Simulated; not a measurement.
# ThTeO: doping and the phonons

Wanted: phonon shifts of ThTeO against carrier density.

Calculated with an electronic-structure code; DFT PBEsol, scalar-relativistic, plane waves, PAW.

### 1. Starting point

It takes space group P4/nmm (No. 129, tetragonal). The conventional cell has a = 4.128 Å, b = 4.128 Å, c = 7.558 Å, α = 90.00°, β = 90.00°, γ = 90.00°. Nearest to Th lie 4 O at 2.43 Å and 6 Te at 3.27 to 4.05 Å and 4 Th at 3.90 Å. Nearest to Te lie 6 Th at 3.27 to 4.05 Å and 4 Te at 3.56 Å. O has 4 Th at 2.43 Å nearest. Farther neighbours and most contacts between anions are not listed.

### 2. The cell as tabulated

The cell keeps its given size, so that the results do not carry the functional's error in volume. The ions relax in it.

File input.yaml:

```yaml
crystal:
  lattice:
    - [4.128, 0.0, 0.0]
    - [0.0, 4.128, 0.0]
    - [0.0, 0.0, 7.558]
  atoms:
    - { symbol: Th, position: [0.5, 0.0, 0.17081] }
    - { symbol: Th, position: [0.0, 0.5, 0.82919] }
    - { symbol: Te, position: [0.5, 0.0, 0.6348] }
    - { symbol: Te, position: [0.0, 0.5, 0.3652] }
    - { symbol: O, position: [0.0, 0.0, 0.0] }
    - { symbol: O, position: [0.5, 0.5, 0.0] }
kpoints:
  mp_grid: { grid: [10, 10, 6] }
hamiltonian:
  xc: pbesol
scf:
  occupations: { method: gaussian, width: 0.01 }
output:
  forces: true
  stress: true
  eigenvalues: true
  populations: true
  write_density: true
  write_potential: true
  elf: true
  volumetric_format: npy
relax:
  adjacent_minimum: "off"
  f_tol: 0.001
  max_steps: 60
```

Started as:

```
$ dft run input.yaml --threads 4 --pin off --max-ram 9216MiB --backend cpu --events-out ev --progress --plain --runs-dir out
```

Numbers of over 12 decimals in the logs are rounded to 6 here.

Log:

```text
Warning: output.stress: scf.convergence.dr2_threshold = 1e-9 eV (the default of a walk held to its f_tol) is looser than the 6e-10 eV advised for a printed stress (1e-10 eV for each atom of the cell: 6). What an SCF threshold leaves in a stress goes as its square root, and in the free energy as the threshold itself, and one threshold admits the most on a small cell: [figures from the program's tests cut] Every solve  [...]
Th: projections on atomic orbitals take those of the free atom [Xe 4f14 5d10] 5f0 6s2 6p6 6d2 7s2, of charge +0.00 (hamiltonian.pseudopotentials.projection_atoms); the dataset's partial waves leave at most 9.8e-5 of an orbital's norm unspanned inside its sphere
Engine: dft, aarch64-unknown-linux-gnu
Pseudopotentials: kind: paw
Pseudopotential: Th, paw, valence charge 12, recommended cutoff 420 eV (normal), Th.paw
Pseudopotential: Te, paw, valence charge 16, recommended cutoff 420 eV (normal), Te.paw
Pseudopotential: O, paw, valence charge 6, recommended cutoff 420 eV (normal), O.paw
Functional definition: PBEsol
  exchange = pbesol_x
  correlation = pbesol_c
Crystal: 6 atoms, lattice volume = 128.791 Å³
Basis set: ecut = 420 eV, 2489 PW (Γ), exchange–correlation on 60×60×108 points (8 copies of the dense FFT grid, shifted against one another)
Bands: 41, of which v1, the nominal top of the filled ones, is band 34 counted from 1 (33 counted from 0)
Symmetry: 16 space group operations
Space group: P4/nmm (ITA 129), of the structure as read, at distance tolerance 5.1e-5 Å
k-points: 84 of 600
Non-local potential: Th, projectors of the file, l = 0: 3, l = 1: 2, l = 2: 2, l = 3: 3
Non-local potential: Te, projectors of the file, l = 0: 2, l = 1: 2, l = 2: 2, l = 3: 2
Non-local potential: O, projectors of the file, l = 0: 2, l = 1: 2, l = 2: 1
PAW form: soft (Blöchl's): semilocal exchange-correlation on the pseudo side does not see the compensation charge
PAW frozen core: Th, regenerated for the run's functional, and the local potential with it (the file was generated under x = pbe(κ = 0.804, μ = 0.219515), c = pbe(β = 0.066725))
PAW frozen core: Te, regenerated for the run's functional, and the local potential with it (the file was generated under x = pbe(κ = 0.804, μ = 0.219515), c = pbe(β = 0.066725))
PAW frozen core: O, regenerated for the run's functional, and the local potential with it (the file was generated under x = pbe(κ = 0.804, μ = 0.219515), c = pbe(β = 0.066725))
PAW one-centre angular grid: Th, 590 points (default); XC on 64 Gauss nodes
PAW one-centre angular grid: Te, 590 points (default); XC on 64 Gauss nodes
PAW one-centre angular grid: O, 110 points (default); XC on 64 Gauss nodes
Initial density: superposition of atomic densities (neutral atoms: chi_scale 0, normalization atom), corrected by the library's trained network
Initial wavefunctions: pseudopotential atomic-orbital guess
Functional: x = pbesol(κ = 0.804, μ = 0.123457), c = pbesol(β = 0.046)
SCF iter   1: F=—  HF=-41047.892519 eV  |F-HF|=—  |Δ(HF+E_count)|=         —  Δρ=1.17e-2  dr2=1.43e-1  ethr=1.77e-3  ⟨swp⟩=7.1  Hψ=15029  notcnv=0
preconditioner: auto → Resta (q_TF=auto, 2.453 Å⁻¹)  ε∞=4.7  [insulator: Δε(μ)=0.055 eV  Ē_g=11.350 eV  σ=0.010 eV  W_gap=1.00  n_scr=36 (ndim 8)  ℏωp=21.7 eV  f_vac=0.000  D(μ)=0.00/eV (n_scr^D=0)  ε∞_Penn≈4.7]
SCF iter   2: F=—  HF=-41047.869365 eV  |F-HF|=—  |Δ(HF+E_count)|=   2.32e-2  Δρ=4.76e-3  dr2=2.14e-2  ethr=2.10e-4  ⟨swp⟩=3.5  Hψ=6774  notcnv=0  defer=178
SCF iter   3: F=—  HF=-41047.866815 eV  |F-HF|=—  |Δ(HF+E_count)|=   2.55e-3  Δρ=2.01e-3  dr2=2.42e-3  ethr=3.15e-5  ⟨swp⟩=3.3  Hψ=5476  notcnv=0  defer=178
SCF iter   4: F=—  HF=-41047.867793 eV  |F-HF|=—  |Δ(HF+E_count)|=   9.78e-4  Δρ=3.09e-4  dr2=7.62e-5  ethr=3.56e-6  ⟨swp⟩=3.3  Hψ=5686  notcnv=0  defer=178
SCF iter   5: F=—  HF=-41047.867790 eV  |F-HF|=—  |Δ(HF+E_count)|=   3.43e-6  Δρ=4.92e-5  dr2=3.80e-6  ethr=1.12e-7  ⟨swp⟩=2.9  Hψ=6172  notcnv=0  defer=178
SCF iter   6: F=—  HF=-41047.867791 eV  |F-HF|=—  |Δ(HF+E_count)|=   8.68e-7  Δρ=1.46e-5  dr2=2.74e-7  ethr=5.59e-9  ⟨swp⟩=2.9  Hψ=5958  notcnv=0  defer=178
SCF iter   7: F=-41047.867791 eV  HF=-41047.867791 eV  |F-HF|=9.25e-9  |Δ(HF+E_count)|=   1.19e-7  Δρ=2.70e-6  dr2=1.51e-8  ethr=1.47e-10  ⟨swp⟩=18.2  Hψ=28294  notcnv=0
SCF 1 converged in 7 iterations: F = -41047.867791 eV  dr2 = 1.51e-8
  greatest PAW one-centre occupation: 0.998 electrons in one spin orbital (limit 2), on the Te atom at site 3 (counted from 0), in its partial waves of l = 2
relax step   1: F+E_penalty+E_count = -41047.86779063 eV  Δ(F+E_penalty+E_count) = +0.000e0 eV  max|allowed force component| = 4.517e-1 eV/Å  Δτ_max = 0.0000 Å  (7 SCF iters, dr2 threshold 1.00e-7 eV, accepted)
Initial density: handed on by an earlier stage of this run
Initial wavefunctions: those handed on with the density
iter 1 solved again at ethr=1.26e-4 eV; its pass at ethr=3.10e-3 eV (dr2=8.54e-2 eV) is discarded
SCF iter   1: F=—  HF=-41047.830233 eV  |F-HF|=—  |Δ(HF+E_count)|=         —  Δρ=6.86e-3  dr2=9.09e-2  ethr=1.26e-4  ⟨swp⟩=2.2  Hψ=13828  notcnv=0  defer=173
preconditioner: auto → Resta (q_TF=auto, 2.453 Å⁻¹)  ε∞=4.9  [insulator: Δε(μ)=0.125 eV  Ē_g=10.482 eV  σ=0.010 eV  W_gap=1.00  n_scr=36 (ndim 8)  ℏωp=20.8 eV  f_vac=0.000  D(μ)=0.00/eV (n_scr^D=0)  ε∞_Penn≈4.9]
SCF iter   2: F=—  HF=-41047.815483 eV  |F-HF|=—  |Δ(HF+E_count)|=   1.48e-2  Δρ=2.91e-3  dr2=7.89e-3  ethr=1.26e-4  ⟨swp⟩=3.2  Hψ=4952  notcnv=0  defer=173
SCF iter   3: F=—  HF=-41047.814159 eV  |F-HF|=—  |Δ(HF+E_count)|=   1.32e-3  Δρ=1.42e-3  dr2=1.80e-3  ethr=1.16e-5  ⟨swp⟩=3.9  Hψ=6343  notcnv=0  defer=196
SCF iter   4: F=—  HF=-41047.813904 eV  |F-HF|=—  |Δ(HF+E_count)|=   2.55e-4  Δρ=3.99e-4  dr2=1.38e-4  ethr=2.65e-6  ⟨swp⟩=2.2  Hψ=5108  notcnv=0  defer=196
SCF iter   5: F=-41047.813903 eV  HF=-41047.813903 eV  |F-HF|=3.11e-7  |Δ(HF+E_count)|=   9.18e-7  Δρ=7.78e-5  dr2=8.06e-6  ethr=1.88e-8  ⟨swp⟩=19.3  Hψ=36308  notcnv=0
SCF 2 converged in 5 iterations: F = -41047.813903 eV  dr2 = 8.06e-6
relax step   2: F+E_penalty+E_count = -41047.81390254 eV  Δ(F+E_penalty+E_count) = +5.389e-2 eV  max|allowed force component| = 1.059e0 eV/Å  Δτ_max = 0.0795 Å  (5 SCF iters, dr2 threshold 1.28e-5 eV, rejected (line search))
SCF iter   1: F=—  HF=-41047.885548 eV  |F-HF|=—  |Δ(HF+E_count)|=         —  Δρ=4.56e-3  dr2=3.63e-2  ethr=6.51e-4  ⟨swp⟩=6.4  Hψ=9328  notcnv=0  defer=169
preconditioner: auto → Resta (q_TF=auto, 2.453 Å⁻¹)  ε∞=4.6  [insulator: Δε(μ)=0.135 eV  Ē_g=11.464 eV  σ=0.010 eV  W_gap=1.00  n_scr=36 (ndim 8)  ℏωp=21.7 eV  f_vac=0.000  D(μ)=0.00/eV (n_scr^D=0)  ε∞_Penn≈4.6]
SCF iter   2: F=—  HF=-41047.879860 eV  |F-HF|=—  |Δ(HF+E_count)|=   5.69e-3  Δρ=1.97e-3  dr2=3.42e-3  ethr=5.33e-5  ⟨swp⟩=3.5  Hψ=5983  notcnv=0  defer=190
SCF iter   3: F=—  HF=-41047.879308 eV  |F-HF|=—  |Δ(HF+E_count)|=   5.51e-4  Δρ=1.00e-3  dr2=8.76e-4  ethr=5.03e-6  ⟨swp⟩=3.7  Hψ=6066  notcnv=0  defer=190
SCF iter   4: F=—  HF=-41047.879187 eV  |F-HF|=—  |Δ(HF+E_count)|=   1.22e-4  Δρ=2.66e-4  dr2=5.89e-5  ethr=1.29e-6  ⟨swp⟩=2.0  Hψ=4777  notcnv=0  defer=190
SCF iter   5: F=—  HF=-41047.879156 eV  |F-HF|=—  |Δ(HF+E_count)|=   3.10e-5  Δρ=4.83e-5  dr2=2.99e-6  ethr=8.67e-8  ⟨swp⟩=2.0  Hψ=4488  notcnv=0  defer=190
SCF iter   6: F=—  HF=-41047.879157 eV  |F-HF|=—  |Δ(HF+E_count)|=   7.62e-7  Δρ=1.16e-5  dr2=1.57e-7  ethr=4.40e-9  ⟨swp⟩=2.3  Hψ=5130  notcnv=0  defer=190
SCF iter   7: F=-41047.879157 eV  HF=-41047.879157 eV  |F-HF|=5.60e-10  |Δ(HF+E_count)|=   3.03e-8  Δρ=1.71e-6  dr2=3.85e-9  ethr=1.47e-10  ⟨swp⟩=19.1  Hψ=28772  notcnv=0
SCF 3 converged in 7 iterations: F = -41047.879157 eV  dr2 = 3.85e-9
relax step   3: F+E_penalty+E_count = -41047.87915658 eV  Δ(F+E_penalty+E_count) = -1.137e-2 eV  max|allowed force component| = 1.585e-2 eV/Å  Δτ_max = 0.0260 Å  (7 SCF iters, dr2 threshold 1.00e-7 eV, accepted)
[...]
relax step   4: F+E_penalty+E_count = -41047.87918029 eV  Δ(F+E_penalty+E_count) = -2.371e-5 eV  max|allowed force component| = 1.955e-3 eV/Å  Δτ_max = 0.0010 Å  (5 SCF iters, accepted)
SCF iter   1: F=—  HF=-41047.879213 eV  |F-HF|=—  |Δ(HF+E_count)|=         —  Δρ=9.76e-6  dr2=3.11e-7  ethr=2.03e-9  ⟨swp⟩=2.4  Hψ=7081  notcnv=0
SCF iter   2: F=—  HF=-41047.879181 eV  |F-HF|=—  |Δ(HF+E_count)|=   3.19e-5  Δρ=5.26e-6  dr2=6.03e-8  ethr=4.58e-10  ⟨swp⟩=2.1  Hψ=4762  notcnv=0
SCF iter   3: F=—  HF=-41047.879181 eV  |F-HF|=—  |Δ(HF+E_count)|=   1.17e-8  Δρ=3.81e-6  dr2=1.85e-8  ethr=8.87e-11  ⟨swp⟩=2.0  Hψ=5103  notcnv=0
SCF iter   4: F=-41047.879181 eV  HF=-41047.879181 eV  |F-HF|=1.82e-10  |Δ(HF+E_count)|=   3.41e-9  Δρ=7.81e-7  dr2=7.49e-10  ethr=1.47e-12  ⟨swp⟩=8.9  Hψ=23510  notcnv=0
SCF 5 converged in 4 iterations: F = -41047.879181 eV  dr2 = 7.49e-10
relax step   5: F+E_penalty+E_count = -41047.87918084 eV  Δ(F+E_penalty+E_count) = -5.550e-7 eV  max|allowed force component| = 3.906e-4 eV/Å  Δτ_max = 0.0002 Å  (4 SCF iters, accepted)
SCF converged after 4 iterations
Free energy (F): -41047.879181 eV
Harris-Foulkes:  -41047.879181 eV  (|F-HF|=1.82e-10)
Internal energy: -41047.879181 eV  (E = F + TS)
E sigma→0 (E₀):  -41047.879181 eV
Fermi energy:    13.873384 eV
--- Per-component energies (eV) ---
  E_band       = -367.947722
  E_kinetic    = 1168.075556
  E_local      = -3354.757959  (includes V_loc(G=0)·N_el)
  E_nonlocal   = -198.400807
  E_hartree    = 1851.558199
  E_xc         = -1169.080444
  E_vxc        = -756.974398  (∫ρ·V_xc dr)
  E_paw        = -33222.838395  (= ΣΔE_a)
  E_vpaw       = -929.011262  (= ΣTr[D̂ρ^β])
  E_aug_tail   = 0.004497  (compensation charges beyond the density's cutoff)
  E_ewald      = -6123.534690
  E_core_change = 1.094863  (= ΣΔE_core)
  E_smearing   = -0.000000  (= −TS)
  E_closure    = 0.000000  (closes the sum)
  Σ components = -41047.879181   (vs F -41047.879181, Δ=0.00e0)
--- Forces (eV/Å), atoms counted from 1 ---
  atom   1  Th     0.00000000     0.00000000    -0.00039064
  atom   2  Th     0.00000000     0.00000000     0.00039064
  atom   3  Te     0.00000000     0.00000000     0.00028476
  atom   4  Te     0.00000000     0.00000000    -0.00028476
  atom   5  O      0.00000000     0.00000000     0.00000000
  atom   6  O      0.00000000     0.00000000     0.00000000
  max |Σ_I F_I| component: 0.00e0 eV/Å
--- Stress (GPa, compression-positive) ---
       -2.264030       0.000000       0.000000
        0.000000      -2.264030       0.000000
        0.000000       0.000000      -1.662655
  P = ⅓ Tr σ = -2.0636 GPa (-20.636 kbar)
--- Band table (eV; the first three rows and the last of 84) ---
  k-point 0: bands = [... 30 lower, 11.6148, 13.1647, 13.8104, 13.8104, 13.9358, 14.9307, 15.1522, 15.2335, ... 3 higher]
  k-point 1: bands = [... 30 lower, 11.6729, 12.9497, 13.7073, 13.7073, 13.9958, 14.8684, 15.2267, 15.2338, ... 3 higher]
  k-point 2: bands = [... 30 lower, 11.8019, 12.4524, 13.4985, 13.4985, 14.1559, 14.7028, 15.2342, 15.4667, ... 3 higher]
  k-point 83: bands = [... 30 lower, 11.5946, 11.5946, 11.7932, 11.7932, 15.5280, 15.5280, 15.7316, 15.7316, ... 3 higher]
--- Relaxed structure (5 steps of the walk, 4 accepted, 0 SCFs on fresh bases) ---
  F+E_penalty+E_count = -41047.87918084 eV   max|allowed force component| = 3.906e-4 eV/Å
  atoms:
    - { symbol: Th, position: [0.5, 0, 0.167451] }
    - { symbol: Th, position: [0, 0.5, 0.832549] }
    - { symbol: Te, position: [0.5, 0, 0.634931] }
    - { symbol: Te, position: [0, 0.5, 0.365069] }
    - { symbol: O, position: [0, 0, 0] }
    - { symbol: O, position: [0.5, 0.5, 0] }
--- Löwdin populations: 6 sites ---
  site symbol       q [e]
     0     Th     11.3833
     1     Th     11.3833
     2     Te     16.0677
     3     Te     16.0677
     4      O      6.4685
     5      O      6.4685
  spilling = 0.002368 (of n_electrons = 68.000000)
```

Wall time 35 s (4 threads of Arm Neoverse V2, shared host); peak memory 0.79 GiB; 2.3 min of CPU time.

Step by step:

```
step  energy less that of the first step (eV)  largest force component (eV/Å)
   1                                   0.0000                          0.4517
   2                                   0.0539                          1.0593
   3                                  -0.0114                          0.0159
   4                                  -0.0114                          0.0020
   5                                  -0.0114                          0.0004
```

Relaxation step 2 was tried and not accepted.

The run keeps the 16 symmetry operations that it works with, so distortions that break them were not tested.

The atoms that moved most (Å):

```
atom     dx     dy      dz  length
 Th1  0.000  0.000  -0.025   0.025
 Th2  0.000  0.000   0.025   0.025
```

This step gave:

```yaml
free_energy: -41047.8792 eV
pressure: -2.064 GPa
energy_per_atom: -6841.3132 eV
volume_per_atom: 21.47 Å³/atom
vbm_k: 0, 0, 0
cbm_k: 0, 0, 0
gap_on_the_ground_state_mesh: 0.1254 eV
direct_gap_on_the_ground_state_mesh: 0.1254 eV
```

Valence density in the ac plane at fractional y = 0.000, with atoms of Th and Te and O within 0.2 Å of it. It is the smooth field of the valence electrons, not physical close to the nuclei.

Values in e/Å³, 24 rows by 14 columns, each cell a mean:
```
 6  4  1  0  0  0  0  0  0  0  0  1  2  5
 2  2  1  0  0  0  0  0  0  0  0  0  1  2
 1  0  0  0  0  0  0  0  0  0  0  0  0  0
 0  0  0  0  0  0  0  0  0  0  0  0  0  0
 0  0  0  0  0  0  0  0  0  0  0  0  0  0
 0  0  0  0  0  1  1  1  1  0  0  0  0  0
 0  0  0  0  1  1  3  4  2  1  0  0  0  0
 0  0  0  0  1  4 10 12  7  3  1  0  0  0
 0  0  0  0  1  5 13 16 10  4  1  0  0  0
 0  0  0  0  1  3  9 11  7  2  1  0  0  0
 0  0  0  0  1  1  3  3  2  1  0  0  0  0
 0  0  0  0  0  0  1  1  1  0  0  0  0  0
 0  0  0  0  0  0  0  0  0  0  0  0  0  0
 0  0  0  0  0  0  0  0  0  0  0  0  0  0
 0  0  0  0  0  0  0  0  0  0  0  0  0  0
 0  0  0  0  0  0  0  0  0  0  0  0  0  0
 0  0  0  0  0  1  1  1  1  0  0  0  0  0
 0  0  0  0  1  1  2  2  1  1  0  0  0  0
 0  0  0  0  1  1  1  1  1  1  1  0  0  0
 0  0  0  1  1  1  1  1  1  2  1  0  0  0
 0  0  0  1  1  1  1  1  1  2  1  0  0  0
 1  1  1  0  1  1  2  2  2  1  1  0  1  1
 5  3  1  1  0  1  1  1  1  1  0  1  2  4
 7  5  2  1  0  0  0  0  0  0  0  1  3  6
```
Columns run along a (4.1 Å), rows up along c (7.6 Å). Atoms in or near the plane, at fractional coordinates: Th at (0.50, 0.17), Te at (0.50, 0.63), O at (0.00, 0.00).

ELF in the ac plane at fractional y = 0.000, with atoms of Th and Te and O within 0.2 Å of it. It is the smooth field of the valence electrons, not physical close to the nuclei.

Values, 24 rows by 14 columns, each cell a mean:
```
0.57 0.73 0.78 0.57 0.16 0.07 0.08 0.09 0.07 0.07 0.29 0.65 0.80 0.69
0.79 0.79 0.67 0.41 0.12 0.06 0.06 0.06 0.06 0.07 0.21 0.49 0.75 0.80
0.65 0.57 0.35 0.17 0.10 0.13 0.19 0.21 0.17 0.12 0.11 0.21 0.45 0.60
0.24 0.20 0.14 0.15 0.26 0.38 0.47 0.49 0.45 0.35 0.20 0.14 0.15 0.22
0.09 0.10 0.19 0.35 0.54 0.60 0.59 0.58 0.60 0.60 0.48 0.30 0.14 0.10
0.12 0.20 0.45 0.63 0.64 0.56 0.48 0.47 0.51 0.58 0.66 0.60 0.34 0.17
0.18 0.32 0.62 0.69 0.56 0.44 0.29 0.25 0.35 0.47 0.63 0.70 0.51 0.27
0.19 0.37 0.66 0.65 0.48 0.26 0.04 0.02 0.10 0.33 0.55 0.67 0.57 0.30
0.16 0.32 0.62 0.61 0.45 0.20 0.02 0.04 0.05 0.27 0.53 0.64 0.53 0.25
0.10 0.22 0.53 0.59 0.49 0.29 0.06 0.03 0.13 0.36 0.54 0.60 0.42 0.17
0.05 0.12 0.38 0.57 0.56 0.49 0.36 0.32 0.41 0.51 0.58 0.54 0.26 0.09
0.04 0.06 0.21 0.45 0.63 0.62 0.59 0.58 0.60 0.63 0.59 0.39 0.13 0.05
0.04 0.05 0.10 0.23 0.51 0.68 0.75 0.76 0.74 0.65 0.40 0.18 0.07 0.04
0.07 0.07 0.07 0.11 0.26 0.42 0.56 0.58 0.52 0.38 0.19 0.10 0.07 0.07
0.12 0.11 0.08 0.07 0.09 0.13 0.19 0.21 0.17 0.12 0.08 0.07 0.09 0.11
0.16 0.14 0.09 0.07 0.10 0.19 0.33 0.38 0.28 0.16 0.08 0.07 0.11 0.15
0.17 0.14 0.09 0.10 0.29 0.53 0.74 0.78 0.68 0.47 0.19 0.09 0.10 0.15
0.12 0.10 0.10 0.25 0.63 0.77 0.77 0.76 0.78 0.75 0.49 0.19 0.08 0.11
0.08 0.07 0.12 0.41 0.77 0.72 0.32 0.22 0.47 0.76 0.68 0.31 0.07 0.07
0.15 0.10 0.14 0.47 0.79 0.56 0.03 0.01 0.17 0.68 0.72 0.34 0.09 0.12
0.49 0.38 0.20 0.39 0.79 0.68 0.17 0.08 0.34 0.75 0.68 0.29 0.24 0.42
0.79 0.74 0.44 0.30 0.66 0.79 0.70 0.65 0.75 0.79 0.50 0.29 0.58 0.76
0.68 0.78 0.71 0.38 0.34 0.61 0.80 0.84 0.75 0.55 0.27 0.47 0.79 0.75
0.36 0.66 0.79 0.53 0.17 0.25 0.48 0.55 0.40 0.21 0.26 0.63 0.80 0.57
```
Columns run along a (4.1 Å), rows up along c (7.6 Å). Atoms in or near the plane, at fractional coordinates: Th at (0.50, 0.17), Te at (0.50, 0.63), O at (0.00, 0.00).

Electrostatic potential energy in the ac plane at fractional y = 0.000, with atoms of Th and Te and O within 0.2 Å of it. With pseudopotentials it is smooth inside the atoms' cores, unlike the true potential.

Ten even steps from '0' (-66 eV) to '9' (26 eV), each cell a mean:
```
34788888888864
56888888888876
88888888888888
88888888888888
88888888888888
88888766678888
88887678767888
88876899976888
88876999986888
98886899976888
99887678767889
99888766778889
99988888888899
99888888888899
98888888888889
88888877788888
88887655677888
88876421246788
88874100025788
88863000015788
88874000015788
77875310136787
44787644567864
23688777778853
```
Columns run along a (4.1 Å; values clipped at the 3rd and 97th percentile), rows up along c (7.6 Å). Atoms in or near the plane, at fractional coordinates: Th at (0.50, 0.17), Te at (0.50, 0.63), O at (0.00, 0.00).

(Part 1 of 3 ends here.)

[Launcher and loader lines and one remark on files are left out of these logs.]

[Logs are printed without paths, hosts, clocks, repeated set-up lines and the standing remarks that a program may print on its own settings, such as how far it seeks lower states.]

[Hosts, paths, dates, database ids (printed as entryN), source tags and the programs' standing remarks are cut or masked in the printed files.]
